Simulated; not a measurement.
# Screening in CsSn2Br5 (I4/mcm), part 2 of 2

Wanted: ε∞ of CsSn2Br5 (I4/mcm) from perturbation theory, a sum over states and the RPA step of G0W0, with cost.

Linear response on LDA, plane waves, PAW. Known limits of the many-body steps: not at the basis limit; no spin-orbit coupling.

So far. Step 2 (Response to a homogeneous field): One over ε∞ averages 0.21, somewhat under the quarter of exact exchange in PBE0. Step 3 (Independent-particle spectrum): The sum gives ε∞ = 5.91 and 5.30 without local fields.

## (3) Independent-particle spectrum (continued)

Level of this step: independent-particle optics on LDA, plane waves, PAW.

Independent particles, no local fields, Gaussian width 0.2 eV. The ε₂ by photon energy; read off at these points:

| photon energy (eV) | xx=yy | zz |
| --- | --- | --- |
| 2.0 | 5.0e-4 | 0 |
| 3.0 | 3.12 | 0.331 |
| 4.0 | 9.91 | 4.91 |
| 4.6 | 9.21 | 10.6 |
| 5.0 | 5.89 | 8.89 |
| 6.0 | 3.06 | 4.19 |
| 7.0 | 2.53 | 3.35 |
| 7.8 | 3.85 | 3.15 |
| 8.0 | 3.61 | 2.93 |
| 9.0 | 3.32 | 3.83 |
| 10.0 | 2.72 | 3.69 |
| 11.0 | 2.43 | 2.07 |
| 12.0 | 1.48 | 1.33 |
| 13.0 | 2.36 | 2.28 |
| 13.4 | 2.76 | 2.16 |
| 14.0 | 2.02 | 1.78 |
| 15.0 | 0.992 | 0.920 |
| 16.0 | 0.847 | 0.824 |
| 17.0 | 0.682 | 0.676 |
| 18.0 | 0.521 | 0.564 |
| 19.0 | 0.401 | 0.424 |
| 20.0 | 0.393 | 0.377 |
| 21.0 | 0.270 | 0.269 |
| 22.0 | 0.218 | 0.220 |
| 23.0 | 0.287 | 0.282 |
| 24.0 | 0.354 | 0.356 |
| 25.0 | 0.364 | 0.339 |

The loss function has structure finer than the step of the table below, so its rows give means over 1 eV, whole bins alone (the curve runs from 0 to 25 eV). Peaks (eV: height): xx=yy 6.3: 0.488, 12.1: 0.678, 19.0: 2.20; zz 12.1: 0.782, 18.8: 2.10.

Independent particles, no local fields, Gaussian width 0.2 eV. The loss function by photon energy; means over each step:

| photon energy (eV) | xx=yy | zz |
| --- | --- | --- |
| 1 | 0 | 0 |
| 2 | 0.00196 | 1.1e-5 |
| 3 | 0.0381 | 0.0105 |
| 4 | 0.0704 | 0.0497 |
| 5 | 0.160 | 0.116 |
| 6 | 0.336 | 0.230 |
| 7 | 0.261 | 0.278 |
| 8 | 0.252 | 0.293 |
| 9 | 0.287 | 0.250 |
| 10 | 0.358 | 0.287 |
| 11 | 0.429 | 0.434 |
| 12 | 0.632 | 0.687 |
| 13 | 0.405 | 0.452 |
| 14 | 0.437 | 0.541 |
| 15 | 0.875 | 0.873 |
| 16 | 1.15 | 1.24 |
| 17 | 1.50 | 1.50 |
| 18 | 1.91 | 1.77 |
| 19 | 2.11 | 2.02 |
| 20 | 1.85 | 1.94 |
| 21 | 1.52 | 1.59 |
| 22 | 0.942 | 0.907 |
| 23 | 0.720 | 0.708 |
| 24 | 0.778 | 0.786 |

## (4) RPA screening from the G0W0 run

G0W0 replaces the xc potential by the self-energy, built once from these orbitals. Only a window of levels is corrected, while the sums run over the empty bands that the input names.

This step: G0W0 on LDA, plane waves, PAW.

File input.yaml:

```yaml
crystal:
  lattice:
    - [-4.2415, 4.2415, 7.64]
    - [4.2415, -4.2415, 7.64]
    - [4.2415, 4.2415, -7.64]
  atoms:
    - { symbol: Cs, position: [0.75, 0.75, 0.0] }
    - { symbol: Cs, position: [0.25, 0.25, 0.0] }
    - { symbol: Sn, position: [0.8191, 0.3191, 0.1382] }
    - { symbol: Sn, position: [0.3191, 0.1809, 0.5] }
    - { symbol: Sn, position: [0.1809, 0.6809, 0.8618] }
    - { symbol: Sn, position: [0.6809, 0.8191, 0.5] }
    - { symbol: Br, position: [0.5, 0.5, 0.0] }
    - { symbol: Br, position: [0.0, 0.0, 0.0] }
    - { symbol: Br, position: [0.7886, 0.2886, 0.8204] }
    - { symbol: Br, position: [0.2886, 0.4682, 0.5] }
    - { symbol: Br, position: [0.4682, 0.9682, 0.1796] }
    - { symbol: Br, position: [0.9682, 0.7886, 0.5] }
    - { symbol: Br, position: [0.7114, 0.5318, 0.5] }
    - { symbol: Br, position: [0.2114, 0.7114, 0.1796] }
    - { symbol: Br, position: [0.0318, 0.2114, 0.5] }
    - { symbol: Br, position: [0.5318, 0.0318, 0.8204] }
kpoints:
  mp_grid: { grid: [2, 2, 2] }
hamiltonian:
  xc: lda
scf:
  occupations: { method: fixed }
gw:
  n_empty_bands: 1065
  ecut_chi: 90.0
  qp_bands: [v4, c4]
  qp_kpoints: band_edges
  screening: { model: contour_deformation }
```

Started as:

```
$ dft run input.yaml --threads 3 --pin off --max-ram 92160MiB --backend cuda --events-out ev --progress --plain --runs-dir out --devices 1 --max-vram 13GiB  # rebuilt from the run's record
```

Numbers of over 12 decimals in the logs are rounded to 6 here.

What it wrote:

```text
GPUs: using 1 of 1 available (devices: 1).
[...]
concurrent solve slots: 2 of 3 are kept, ahead of what memory takes: no pass of the eigensolver takes more rounds on 2
[...]
GPU FFT provider: cuFFT
GPU libraries: cuBLAS 13.8.2, cuFFT 12.4.0, cuSOLVER 12.3.4
Crystal: 16 atoms, lattice volume = 549.784 Å³
Basis set: ecut = 420 eV, 10805 PW (Γ)
[...]
0    76      6.8147    -7.9826    -3.5782   -12.3448  0.7870     7.6090     7.5987  root
[...]
3    73      5.5205    -7.4248    -3.5777   -11.7419  0.7891     6.2683     6.2599  root
     3    74      5.9568    -8.6249    -3.4586   -12.8437  0.7865     6.7260     6.7171  root
     3    75      6.2021    -7.1386    -3.5191   -11.4114  0.7969     6.9646     6.9557  root
     3    76      6.8454    -8.7846    -3.4129   -12.9785  0.7882     7.6364     7.6264  root
[key lines of the parts left out:]
SCF converged after 7 iterations
Free energy (F): -61482.872732 eV
Fermi energy:    3.229121 eV
```

Wall time 31 s (1 × NVIDIA H100 80GB HBM3 (shared by 6 runs) with 3 threads of AMD EPYC 7R13 (Zen 3), shared host); peak memory 3.2 GiB.

This step gave:

- bands summed: 1137
- RPA ε∞ on this mesh (eigenvalues): 3.628, 5.141, 5.141
- plane waves in the screening matrix: 1071
- G0W0 gap on the mesh: 3.569 eV
- k of the valence top: 0, 0, -0.5
- k of the conduction bottom: -0.5, -0.5, -0.5
- starting gap on the mesh: 2.291 eV
- least direct G0W0 gap on the computed points: 3.753 eV

The gap on the mesh goes from 2.29 eV to 3.57 eV, a correction of +1.28 eV, though a band edge has moved to another state.

Mean over the mesh in bins of 0.25 1/Å. The static inverse dielectric function, diagonal by length of q+G:

| length of q+G (Å⁻¹) | static inverse dielectric function, diagonal |
| --- | --- |
| 0.45 | 0.279 |
| 0.79 | 0.365 |
| 1.05 | 0.444 |
| 1.27 | 0.507 |
| 1.51 | 0.572 |
| 1.75 | 0.632 |
| 2.02 | 0.696 |
| 2.28 | 0.748 |
| 2.50 | 0.785 |
| 2.73 | 0.817 |
| 3.00 | 0.848 |
| 3.27 | 0.873 |
| 3.50 | 0.894 |
| 3.74 | 0.913 |
| 3.99 | 0.930 |
| 4.24 | 0.945 |
| 4.50 | 0.957 |
| 4.74 | 0.967 |

## (5) The values together

Times are wall times on 1 × NVIDIA H100 80GB HBM3 (shared by 6 runs) with 3 threads of AMD EPYC 7R13 (Zen 3), shared host, good to a factor of about two.

| method | mesh | ε∞, low | middle | high | mean | time |
| --- | --- | --- | --- | --- | --- | --- |
| perturbation theory (local fields and xc kernel) | 4×4×4 (response on 216 points) | 3.85 | 5.30 | 5.30 | 4.81 | 2.1 min |
| sum over states (no local fields) | 4×4×4 | 5.30 | 5.91 | 5.91 | 5.71 | 2.4 min |
| RPA with local fields, on the GW mesh | 2×2×2 | 3.63 | 5.14 | 5.14 | 4.64 | 31 s |

## (6) Summary of results

| Item | Value |
| --- | --- |
| perturbation theory (local fields and xc kernel) | 3.85, 5.30, 5.30 |
| sum over states (no local fields) | 5.30, 5.91, 5.91 |
| RPA with local fields, on the GW mesh | 3.63, 5.14, 5.14 |

In words: Mean Born effective charge: Cs1 1.41, Sn3 3.22, Br7 -2.11, Br9 -1.43 e. The most distinct maxima of the ε₂ (xx=yy) lie at 3.9, 7.8 and 13.4 eV, the highest at 3.9 eV. Distinct peaks of the loss function (xx=yy) stand at 6.3, 12.1 and 19.0 eV; the one at 19 eV is strongest. The sum without local fields gives 5.71 in the mean against 4.81 by perturbation theory; local fields lower ε∞ and the xc kernel gives part of it back, though the sum also carries the error of its own mesh. The RPA values on the 2×2×2 mesh average 0.96 times those of perturbation theory (means 4.64 and 4.81, which can hide unlike anisotropies). Without the xc kernel RPA should lie a little lower, as the mean does. LDA usually puts the gap too low, which tends to raise ε∞. Ions are clamped, so the lattice part of the static constant is not in these numbers.

[Paths, hosts, dates, memory and timing lines, banners, echoed tables and standing remarks are left out of the program output.]

[Logs are printed without paths, hosts, clocks, repeated set-up lines and the standing remarks that a program may print on its own settings, such as how far it seeks lower states.]

[Runs of the session that timed out or met a known fault of the program may be left out.]

[Cells called generated may have been cut or substituted from an entry of the Crystallography Open Database or the Materials Project.]

[Hosts, paths, dates, database ids (printed as entryN), source tags and the programs' standing remarks are cut or masked in the printed files.]
